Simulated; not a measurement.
# NaMgF3, mode at q = (-0.5, -0.5, -0.5) of 122.8i cm⁻¹, pattern of space group no. 74: energy from the parent against largest atomic shift, fitted and tested on a withheld row

The database entry behind the starting cell lists a temperature of 1273 K, so it need not match the best structure at ambient conditions.

System: NaMgF3, mode at q = (-0.5, -0.5, -0.5) of 122.8i cm⁻¹, pattern of space group no. 74, 2 Na, 2 Mg and 6 F in the cell. Cell as run: a = 5.527, b = 5.527, c = 5.527 Å, angles 90.0, 60.0, 60.0°, 10 atoms. From the study “NaMgF3 (Neighborite, Pm-3m): following an unstable mode”.

Method: DFT PBEsol, scalar-relativistic, plane waves, PAW; PAW set soft_1. Settings shared by all rows: cutoff 420 eV. Each path keeps the symmetry of its pattern, so a lower phase may lie along a pattern not tried.

Results; the value marked ? is withheld:

```csv
largest atomic shift (Å),energy from the parent (meV/atom)
0,0.00
0.04,-0.34
0.08,-1.33
0.14,-3.97
0.22,?
0.32,-17.33
0.45,-26.32
0.6,-25.07
```

**Question.** What energy from the parent should the row at largest atomic shift = 0.22 Å hold? Fit a suitable law to the other rows.

**Law.** Measured from the parent, where it is zero, the energy is expanded in even powers of the amplitude, as for a mode whose two signs are alike. In symbols, E = c2 u² + c4 u⁴ + c6 u⁶, with energy from the parent in meV/atom.

**Fit.** Least squares on 6 rows gives c2 = -210.219, c4 = 403.734 and c6 = -36.7599.

```csv
largest atomic shift (Å),computed,fit,computed − fit
0.04,-0.34,-0.335,-0.005
0.08,-1.33,-1.329,-0.001
0.14,-3.97,-3.965,-0.005
0.32,-17.33,-17.332,0.002
0.45,-26.32,-26.319,-0.001
0.6,-25.07,-25.070,0.000
```

The quadratic term is negative, so the parent is unstable along this mode; the fit's minimum lies at u = 0.52 Å, 28.1 meV/atom down.

**Prediction.** At largest atomic shift = 0.22 Å the law predicts -9.233 meV/atom. The computed value is -9.24 meV/atom, within one unit of its last digit of the prediction. The row lies between fitted rows, so this is an interpolation. The miss is of the size of the rounding of the printed values.

Wall times in the study that this comes from, which may hold more runs than are used here (PBEsol, NaMgF3, cutoff 420 eV), all on 4 threads of Intel Xeon Platinum 8488C (Sapphire Rapids), shared host:

| run | atoms | k-mesh | q-mesh | runs | wall time |
| --- | --- | --- | --- | --- | --- |
| SCF | 5 | 6×6×6 | – | 1 | 7.1 s |
| cell relaxation | 5 | 6×6×6 | – | 1 | 4.1 s |
| cell relaxation | 5 | 8×8×8 | – | 1 | 3 s |
| DFPT phonons and Raman tensors | 5 | 8×8×8 | – | 1 | 79 s |
| DFPT phonons | 5 | 8×8×8 | 4×4×4 | 3 | 5.6 to 6 min each |
| SCF | 5 | 8×8×8 | – | 2 | 0.68 to 0.7 s each |
| SCF | 10 | 6×6×6 | – | 24 | 1.2 to 3.8 s each |
| cell relaxation | 10 | 6×6×6 | – | 4 | 3.9 to 18 s each |
| DFPT phonons | 10 | 6×6×6 | – | 2 | 2.1 to 2.6 min each |

[Logs are printed without paths, hosts, clocks, repeated set-up lines and the standing remarks that a program may print on its own settings, such as how far it seeks lower states.]

[Hosts, paths, dates, database ids (printed as entryN), source tags and the programs' standing remarks are cut or masked in the printed files.]
